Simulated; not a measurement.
# Magnetic state of EuZn2Sb2 from several starts

Wanted: the moments of EuZn2Sb2 and the energy of each order that was tried.

Method: LDA with U = 6 eV on Eu f; plane-wave spin-polarised DFT, collinear, default PAW files, self-consistent single point.

**Measured values to reproduce.**

“Observation of paramagnetic spin-degeneracy lifting in EuZn2Sb2” (2024, arxiv:2407.14481) reports for EuZn2Sb2, trigonal, by SQUID magnetisation (single crystal grown from Zn-Sb flux, 1.72 K): moment (saturated moment per Eu, field in ab plane above 3.4 T) 6.59 μB [field-polarised saturation moment converted from 70 emu/g, not the zero-field ordered …].

### Step 1. Set-up

It takes space group P-3m1 (No. 164, trigonal). The conventional cell has a = 4.511 Å, b = 4.511 Å, c = 7.523 Å, α = 90.00°, β = 90.00°, γ = 120.00°. Eu has 6 Sb at 3.29 Å nearest. Nearest to Zn lie 4 Sb at 2.70 to 2.79 Å. Sb has 4 Zn at 2.70 to 2.79 Å and 3 Eu at 3.29 Å nearest. Farther neighbours are not listed.

### Step 2. Order 1, typed as ferro +

A self-consistent run from these starting moments shows which magnetic state they lead to.

All moments start parallel, the simplest order.

Input file input.yaml:

```yaml
crystal:
  lattice:
    - [4.5108652591, 0.0, 0.0]
    - [-2.2554326296, 3.9065239075, 0.0]
    - [0.0, 0.0, 7.52254615]
  atoms:
    - { symbol: Eu, position: [0.0, 0.0, 0.0], spin: 7.0 }
    - { symbol: Zn, position: [0.66666667, 0.33333333, 0.36150299] }
    - { symbol: Zn, position: [0.33333333, 0.66666667, 0.63849701] }
    - { symbol: Sb, position: [0.66666667, 0.33333333, 0.73257433] }
    - { symbol: Sb, position: [0.33333333, 0.66666667, 0.26742567] }
magnetization:
  spin_polarized: true
kpoints:
  mp_grid: { grid: [10, 10, 6] }
hamiltonian:
  xc: lda
  hubbard: { sites: [{ species: Eu, l: f, u_eff: 6.0 }] }
scf:
  occupations: { method: fermi_dirac, width: 0.05 }
  lower_state_search: "off"
checkpoint:
  write: ground.run
  compress: false
  write_wavefunctions: false
  write_every: 100000
```

Launch:

```bash
> dft run input.yaml --threads 4 --pin off --max-ram 8192MiB --backend cpu --events-out ev --progress --plain --runs-dir out
```

Numbers of over 12 decimals in the logs are rounded to 6 here.

What it wrote:

```text
Eu: projections on atomic orbitals take those of the free atom [Kr 4d10] 4f7 5s2 5p6 5d0 6s2, of charge +0.00 (hamiltonian.pseudopotentials.projection_atoms); the dataset's partial waves leave at most 1.0e-3 of an orbital's norm unspanned inside its sphere
Zn: projections on atomic orbitals take those of the free atom [Ar] 3d10 4s2, of charge +0.00 (hamiltonian.pseudopotentials.projection_atoms); the dataset's partial waves leave at most 6.8e-7 of an orbital's norm unspanned inside its sphere
Sb: projections on atomic orbitals take those of the free atom [Kr] 4d10 5s2 5p3, of charge +0.00 (hamiltonian.pseudopotentials.projection_atoms); the dataset's partial waves leave at most 3.6e-6 of an orbital's norm unspanned inside its sphere
Engine: dft, aarch64-unknown-linux-gnu
Pseudopotentials: kind: paw
Pseudopotential: Eu, paw, valence charge 17, recommended cutoff 420 eV (normal), Eu.paw
Pseudopotential: Zn, paw, valence charge 12, recommended cutoff 420 eV (normal), Zn.paw
Pseudopotential: Sb, paw, valence charge 15, recommended cutoff 420 eV (normal), Sb.paw
Functional definition: SPW92
  exchange = slater_x
  correlation = pw_c
Crystal: 5 atoms, lattice volume = 132.561 Å³
Basis set: ecut = 420 eV, 2575 PW (Γ)
Bands: 47, of which v1, the nominal top of the filled ones, is band 36 counted from 1 (35 counted from 0)
Symmetry: 12 space group operations
Space group: P-3m1 (ITA 164), of the structure as read, at distance tolerance 5.1e-5 Å
Magnetic group: BNS 164.85 (UNI 1315), of the structure as read, at distance tolerance 5.1e-5 Å
k-points: 72 of 600
Non-local potential: Eu, projectors of the file, l = 0: 3, l = 1: 2, l = 2: 2, l = 3: 3
Non-local potential: Zn, projectors of the file, l = 0: 2, l = 1: 2, l = 2: 3, l = 3: 1
Non-local potential: Sb, projectors of the file, l = 0: 2, l = 1: 2, l = 2: 2, l = 3: 2
PAW form: soft (Blöchl's): semilocal exchange-correlation on the pseudo side does not see the compensation charge
PAW frozen core: Eu, regenerated for the run's functional, and the local potential with it (the file was generated under x = pbe(κ = 0.804, μ = 0.219515), c = pbe(β = 0.066725))
PAW frozen core: Zn, regenerated for the run's functional, and the local potential with it (the file was generated under x = pbe(κ = 0.804, μ = 0.219515), c = pbe(β = 0.066725))
PAW frozen core: Sb, regenerated for the run's functional, and the local potential with it (the file was generated under x = pbe(κ = 0.804, μ = 0.219515), c = pbe(β = 0.066725))
PAW one-centre angular grid: Eu, 590 points (default); XC on 64 Gauss nodes
PAW one-centre angular grid: Zn, 590 points (default); XC on 64 Gauss nodes
PAW one-centre angular grid: Sb, 590 points (default); XC on 64 Gauss nodes
Initial density: superposition of atomic densities (chi_scale 0.1, normalization cell)
Starting moments: Σ|m| = 7 μB on 1 of 5 sites
Initial wavefunctions: pseudopotential atomic-orbital guess
Functional: x = slater, c = lda
SCF iter   1: F=—  HF=-27731.287787 eV  |F-HF|=—  |Δ(HF+E_count)|=         —  Δρ=1.81e-1 (↑1.81e-1 ↓1.35e-1)  dr2=6.90e0  dr2_m=2.98e1  M=7.054 μB ∫|m|=7.584 μB  β_m=1.00  ethr=3.10e-3  ⟨swp⟩=7.0  Hψ=29461  notcnv=0
preconditioner: auto → Kerker (q_TF=auto, 2.459 Å⁻¹)  [metal: Δε(μ)=0.036 eV  Ē_g=9.956 eV  σ=0.050 eV  W_gap=0.18  n_scr=34 (ndim 8)  ℏωp=22.6 eV  f_vac=0.016  D(μ)=0.60/eV (n_scr^D=2)]
spin=Collinear: Kerker preconditioning applied to the charge; magnetization (m = ρ↑ − ρ↓) channel mixes plain (no charge-response kernel on spin).
SCF iter   2: F=—  HF=-27723.323127 eV  |F-HF|=—  |Δ(HF+E_count)|=    7.96e0  Δρ=3.39e-2 (↑3.39e-2 ↓1.55e-2)  dr2=2.50e0  dr2_m=5.72e-1  M=7.001 μB ∫|m|=7.352 μB  β_m=1.00  ethr=3.10e-3  ⟨swp⟩=3.0  Hψ=17245  notcnv=0  defer=644
SCF iter   3: F=—  HF=-27725.803716 eV  |F-HF|=—  |Δ(HF+E_count)|=    2.48e0  Δρ=8.01e-3 (↑8.01e-3 ↓5.90e-3)  dr2=6.99e-1  dr2_m=6.43e-3  M=6.995 μB ∫|m|=7.255 μB  β_m=1.00  ethr=3.10e-3  ⟨swp⟩=3.7  Hψ=12099  notcnv=0  defer=639
SCF iter   4: F=—  HF=-27728.641817 eV  |F-HF|=—  |Δ(HF+E_count)|=    2.84e0  Δρ=6.80e-3 (↑6.80e-3 ↓2.54e-3)  dr2=6.24e-2  dr2_m=1.56e-2  M=6.996 μB ∫|m|=7.204 μB  β_m=0.30  ethr=9.84e-4  ⟨swp⟩=3.5  Hψ=15056  notcnv=0  defer=553
SCF iter   5: F=—  HF=-27730.741228 eV  |F-HF|=—  |Δ(HF+E_count)|=    2.10e0  Δρ=3.87e-3 (↑1.73e-3 ↓3.87e-3)  dr2=3.43e-2  dr2_m=6.10e-3  M=6.998 μB ∫|m|=7.200 μB  β_m=1.00  ethr=8.78e-5  ⟨swp⟩=2.7  Hψ=15819  notcnv=0  defer=544
SCF iter   6: F=—  HF=-27731.395550 eV  |F-HF|=—  |Δ(HF+E_count)|=   6.54e-1  Δρ=1.85e-3 (↑1.85e-3 ↓1.70e-3)  dr2=1.89e-2  dr2_m=1.37e-3  M=6.997 μB ∫|m|=7.189 μB  β_m=1.00  ethr=4.83e-5  ⟨swp⟩=2.5  Hψ=12714  notcnv=0  defer=544
SCF iter   7: F=—  HF=-27731.661709 eV  |F-HF|=—  |Δ(HF+E_count)|=   2.66e-1  Δρ=3.52e-3 (↑3.52e-3 ↓6.61e-4)  dr2=1.52e-2  dr2_m=3.81e-3  M=6.995 μB ∫|m|=7.178 μB  β_m=0.30  ethr=2.66e-5  ⟨swp⟩=3.0  Hψ=13748  notcnv=0  defer=544
SCF iter   8: F=—  HF=-27731.756246 eV  |F-HF|=—  |Δ(HF+E_count)|=   9.45e-2  Δρ=1.04e-3 (↑1.04e-3 ↓7.73e-4)  dr2=1.80e-3  dr2_m=5.14e-4  M=6.996 μB ∫|m|=7.183 μB  β_m=1.00  ethr=2.14e-5  ⟨swp⟩=2.3  Hψ=11231  notcnv=0  defer=544
SCF iter   9: F=—  HF=-27731.811287 eV  |F-HF|=—  |Δ(HF+E_count)|=   5.50e-2  Δρ=4.35e-4 (↑4.19e-4 ↓4.35e-4)  dr2=4.89e-4  dr2_m=6.71e-5  M=6.997 μB ∫|m|=7.182 μB  β_m=1.00  ethr=2.53e-6  ⟨swp⟩=2.0  Hψ=12430  notcnv=0  defer=544
SCF iter  10: F=—  HF=-27731.836611 eV  |F-HF|=—  |Δ(HF+E_count)|=   2.53e-2  Δρ=3.59e-4 (↑3.59e-4 ↓2.08e-4)  dr2=2.85e-4  dr2_m=4.53e-5  M=6.997 μB ∫|m|=7.182 μB  β_m=0.30  ethr=6.89e-7  ⟨swp⟩=2.2  Hψ=11545  notcnv=0  defer=544
SCF iter  11: F=—  HF=-27731.848069 eV  |F-HF|=—  |Δ(HF+E_count)|=   1.15e-2  Δρ=2.05e-4 (↑2.05e-4 ↓1.30e-4)  dr2=3.79e-5  dr2_m=2.19e-5  M=6.997 μB ∫|m|=7.181 μB  β_m=0.30  ethr=4.01e-7  ⟨swp⟩=2.0  Hψ=11345  notcnv=0  defer=544
Mixer restart at iter 11: flushing history
spin-set hold released at iteration 11 (settled: charge residual and site-moment steps within their bounds): the magnetisation degrees of freedom join the quasi-Newton model from the next iteration; the mixer history was flushed
SCF iter  12: F=—  HF=-27731.854060 eV  |F-HF|=—  |Δ(HF+E_count)|=   5.99e-3  Δρ=1.49e-4 (↑1.11e-4 ↓1.49e-4)  dr2=1.79e-5  dr2_m=1.52e-5  M=6.997 μB ∫|m|=7.181 μB  β_m=0.65  ethr=5.34e-8  ⟨swp⟩=2.6  Hψ=12395  notcnv=0  defer=544
SCF iter  13: F=—  HF=-27731.860321 eV  |F-HF|=—  |Δ(HF+E_count)|=   6.26e-3  Δρ=4.96e-4 (↑4.96e-4 ↓6.75e-5)  dr2=1.99e-4  dr2_m=9.40e-5  M=6.997 μB ∫|m|=7.179 μB  β_m=0.52  ethr=2.52e-8  ⟨swp⟩=3.0  Hψ=16835  notcnv=0  defer=544
SCF iter  14: F=—  HF=-27731.860204 eV  |F-HF|=—  |Δ(HF+E_count)|=   1.17e-4  Δρ=1.06e-4 (↑1.06e-4 ↓6.66e-5)  dr2=3.87e-6  dr2_m=8.58e-6  M=6.997 μB ∫|m|=7.180 μB  β_m=0.76  ethr=2.52e-8  ⟨swp⟩=2.5  Hψ=12095  notcnv=0  defer=541
SCF iter  15: F=—  HF=-27731.860208 eV  |F-HF|=—  |Δ(HF+E_count)|=   4.02e-6  Δρ=3.20e-5 (↑3.20e-5 ↓1.43e-5)  dr2=1.32e-6  dr2_m=5.24e-7  M=6.997 μB ∫|m|=7.180 μB  β_m=0.88  ethr=5.46e-9  ⟨swp⟩=2.0  Hψ=9981  notcnv=0  defer=541
SCF iter  16: F=—  HF=-27731.860208 eV  |F-HF|=—  |Δ(HF+E_count)|=   8.94e-9  Δρ=7.54e-6 (↑7.54e-6 ↓7.41e-6)  dr2=3.77e-7  dr2_m=1.33e-9  M=6.997 μB ∫|m|=7.180 μB  β_m=0.85  ethr=1.86e-9  ⟨swp⟩=2.0  Hψ=9935  notcnv=0  defer=541
SCF iter  17: F=—  HF=-27731.860208 eV  |F-HF|=—  |Δ(HF+E_count)|=   2.41e-8  Δρ=4.46e-6 (↑4.46e-6 ↓4.29e-6)  dr2=1.88e-7  dr2_m=8.31e-10  M=6.997 μB ∫|m|=7.180 μB  β_m=0.81  ethr=5.31e-10  ⟨swp⟩=2.0  Hψ=8469  notcnv=0  defer=541
SCF iter  18: F=-27731.860208 eV  HF=-27731.860208 eV  |F-HF|=2.49e-8  |Δ(HF+E_count)|=   3.94e-8  Δρ=1.29e-6 (↑1.27e-6 ↓1.29e-6)  dr2=4.62e-8  dr2_m=2.63e-11  M=6.997 μB ∫|m|=7.180 μB  ethr=1.41e-10  ⟨swp⟩=14.2  Hψ=27760  notcnv=0
SCF 1 converged in 18 iterations: F = -27731.860208 eV  dr2 = 4.62e-8
  greatest PAW one-centre occupation: 1.000 electrons in one spin orbital (limit 2), on the Eu atom at site 0 (counted from 0), in its partial waves of l = 0
SCF converged after 18 iterations
Magnetization: 6.9968 μB (38.9984 up, 32.0016 down)
Absolute magnetization: 7.1816 μB (∫|ρ↑−ρ↓|, with the PAW one-centre terms)
Spin contamination: 0.0234 ħ² per cell (⟨S²⟩ above its minimum at these occupations)
Per-site moments (μB) at R_I (Å): [(6.927661, 1.357474), (-0.00790862, 1.113252), (-0.00790862, 1.113252), (-0.020359, 1.113252), (-0.020359, 1.113252)]
Free energy (F): -27731.860208 eV
Harris-Foulkes:  -27731.860208 eV  (|F-HF|=2.49e-8)
Internal energy: -27731.857317 eV  (E = F + TS)
E sigma→0 (E₀):  -27731.858762 eV
Entropy (-TS):   -0.002891 eV (-0.578 meV/atom)
Fermi energy:    9.314358 eV
--- Per-component energies (eV) ---
  E_band       = -333.170580
  E_kinetic    = 1031.430437
  E_local      = -8887.421952  (includes V_loc(G=0)·N_el)
  E_nonlocal   = 2453.567159
  E_hartree    = 3808.096211
  E_xc         = -721.364372
  E_vxc        = -502.903521  (∫ρ·V_xc dr)
  E_hubbard    = 0.095036  (on-site DFT+U / exact-exchange correction)
  E_vhub       = -20.777680  (the Hubbard potential's part of the band-sum identity)
  E_paw        = -18560.433923  (= ΣΔE_a)
  E_vpaw       = -2023.254588  (= ΣTr[D̂ρ^β])
  E_aug_tail   = -0.000719  (compensation charges beyond the density's cutoff)
  E_ewald      = -6861.192012
  E_core_change = 5.366818  (= ΣΔE_core)
  E_smearing   = -0.002891  (= −TS)
  E_closure    = -0.000000  (closes the sum)
  Σ components = -27731.860208   (vs F -27731.860208, Δ=0.00e0)
Occupation matrices written to <dir>
```

The job ended after 58 s (4 threads of Arm Neoverse N1, shared host; peak memory 1.1 GiB).

The column dr2 measures how far the density is from self-consistency, as an energy; F and HF (Harris–Foulkes) agree once it is small.

Site moment by atom:

| atom | site moment (μB) |
| --- | --- |
| Eu1 | 6.93 |
| Zn2 | -0.01 |
| Zn3 | -0.01 |
| Sb4 | -0.02 |
| Sb5 | -0.02 |

The run ends ferromagnetic, with moments up to 6.93 μB.

### Step 3. Order 2, typed as antiferro q=(0,1/2,0) +−

Wavevectors q are in fractions of the reciprocal vectors of the first cell as typed.

Now an order with opposed moments, at the same cutoff and smearing.

The cell is doubled to 10 atoms to hold this order.

input.yaml, the sections that differ from step 2:

```yaml
crystal:
  lattice:
    - [4.5108652591, 0.0, 0.0]
    - [-4.5108652592, 7.813047815, 0.0]
    - [0.0, 0.0, 7.52254615]
  atoms:
    - { symbol: Eu, position: [0.0, 0.0, 0.0], spin: 7.0 }
    - { symbol: Eu, position: [0.0, 0.5, 0.0], spin: -7.0 }
    - { symbol: Zn, position: [0.66666667, 0.166666665, 0.36150299] }
    - { symbol: Zn, position: [0.66666667, 0.666666665, 0.36150299] }
    - { symbol: Zn, position: [0.33333333, 0.333333335, 0.63849701] }
    - { symbol: Zn, position: [0.33333333, 0.833333335, 0.63849701] }
    - { symbol: Sb, position: [0.66666667, 0.166666665, 0.73257433] }
    - { symbol: Sb, position: [0.66666667, 0.666666665, 0.73257433] }
    - { symbol: Sb, position: [0.33333333, 0.333333335, 0.26742567] }
    - { symbol: Sb, position: [0.33333333, 0.833333335, 0.26742567] }
kpoints:
  mp_grid: { grid: [10, 5, 6] }
# magnetization, hamiltonian, scf, checkpoint: as in step 2
```

What it wrote:

```text
[...]
Crystal: 10 atoms, lattice volume = 265.122 Å³
Basis set: ecut = 420 eV, 5165 PW (Γ)
Bands: 94, of which v1, the nominal top of the filled ones, is band 71 counted from 1 (70 counted from 0)
Symmetry: 4 space group operations
[...]
k-points: 96 of 300
[...]
Starting moments: Σ|m| = 14 μB on 2 of 10 sites
Starting magnetic order: antiferromagnet; a translation exchanges its spin sublattices: spin-degenerate at every k-point
[...]
SCF iter   1: F=—  HF=-55462.692130 eV  |F-HF|=—  |Δ(HF+E_count)|=         —  Δρ=1.59e-1 (↑1.59e-1 ↓1.59e-1)  dr2=1.39e1  dr2_m=5.97e1  M=0.000 μB ∫|m|=14.987 μB  β_m=1.00  ethr=3.10e-3  ⟨swp⟩=6.0  Hψ=39216  notcnv=0  defer=11
[...]
SCF iter  19: F=-55463.719479 eV  HF=-55463.719479 eV  |F-HF|=1.18e-8  |Δ(HF+E_count)|=   9.84e-9  Δρ=6.00e-7 (↑6.00e-7 ↓6.00e-7)  dr2=1.81e-8  dr2_m=2.57e-11  M=0.000 μB ∫|m|=14.299 μB  ethr=7.04e-11  ⟨swp⟩=14.7  Hψ=41526  notcnv=0
SCF 1 converged in 19 iterations: F = -55463.719479 eV  dr2 = 1.81e-8
[...]
SCF converged after 19 iterations
Magnetization: 0.0000 μB (71.0000 up, 71.0000 down)
Absolute magnetization: 14.3029 μB (∫|ρ↑−ρ↓|, with the PAW one-centre terms)
[...]
Per-site moments (μB) at R_I (Å): [(6.933167, 1.357474), (-6.933167, 1.357474), (0.00214804, 1.113252), (-0.00214804, 1.113252), (-0.00214804, 1.113252), (0.00214804, 1.113252), (-0.00190653, 1.113252), (0.00190653, 1.113252), (0.00190653, 1.113252), (-0.00190653, 1.113252)]
Free energy (F): -55463.719479 eV
[...]
Internal energy: -55463.713972 eV  (E = F + TS)
E sigma→0 (E₀):  -55463.716726 eV
Entropy (-TS):   -0.005507 eV (-0.551 meV/atom)
Fermi energy:    9.319276 eV
[...]
Occupation matrices written to <dir>
```

Wall time 2.3 min (4 threads); peak memory 3.5 GiB.

Site moment by atom:

| atom | site moment (μB) |
| --- | --- |
| Eu1 | 6.93 |
| Eu2 | -6.93 |
| Zn3 | 0.00 |
| Zn4 | 0.00 |
| Zn5 | 0.00 |
| Zn6 | 0.00 |
| Sb7 | 0.00 |
| Sb8 | 0.00 |
| Sb9 | 0.00 |
| Sb10 | 0.00 |

The run ends antiferromagnetic, with moments up to 6.93 μB, 0.0936 meV an atom above the first run in free energy.

### Step 4. Energies of the orders

Lowest of the starts tried; no proof of the ground state. Ranking, by row:

| typed order | final state | order kept | energy over the lowest (meV an atom) | energy (meV a magnetic atom) | largest moment (μB) | net moment (μB a cell) | atoms |
| --- | --- | --- | --- | --- | --- | --- | --- |
| ferro + | ferromagnetic | yes | 0 | 0 | 6.928 | 6.997 | 5 |
| antiferro q=(0,1/2,0) +- | antiferromagnetic | yes | 0.094 | 0.468 | 6.933 | 0 | 10 |

### Step 5. Summary of results

| Property | Result |
| --- | --- |
| lowest state found | ferromagnetic (typed ferro +) |
| largest site moment in that state | 6.93 μB |
| net moment a cell in that state | 7 μB |
| next state | antiferromagnetic, 0.468 meV a magnetic atom higher |

What this shows: Of the runs that finished, the ferromagnetic state from the start «ferro +» lies lowest, with moments up to 6.93 μB, 0.47 meV a magnetic atom below the next, an antiferromagnetic state. The two lowest states lie so close that the mesh, the functional or spin–orbit coupling could swap them. The moments on Eu change by no more than 1 % between the orders, so they keep their size.

What this leaves open: Only free energies at a smearing of 0.05 eV are compared; with states at the Fermi level the differences shift at zero width. Only 2 distinct end states were reached, which is no proof of the ground state: further patterns and wavevectors are not in the ranking. Computed site moments are spin alone, and a bulk measurement is set against the net moment of the parallel state; measured ones hold the orbital part as well. The cell is a computed entry of a database, at its computed volume; whether it is the phase that this substance takes at low temperature was not checked, so the results belong to this structure alone. The program's own search for lower states was off in the run that this rests on. The 4f shell is half filled, so it carries no orbital moment to first order.

Calculation against experiment:

```
                                     quantity  measured  LDA with U = 6 eV on Eu f
moment (net of the parallel state, a Eu) (μB)      6.59              7.00 (+6.2 %)
```

Measured values from arxiv:2407.14481 (2024).

**Verdict.** The moment is off by +6.2 %. No cell relaxation is part of this session.

[Logs and program files are shortened in this print: banners, set-up blocks, solver, clock and traceback lines can be left out without a mark of their own.]

[Logs are printed without paths, hosts, clocks, repeated set-up lines and the standing remarks that a program may print on its own settings, such as how far it seeks lower states.]

[Hosts, paths, dates, database ids (printed as entryN), source tags and the programs' standing remarks are cut or masked in the printed files.]

[Where a cell is said to come from a database of computed structures, the database is the Materials Project.]
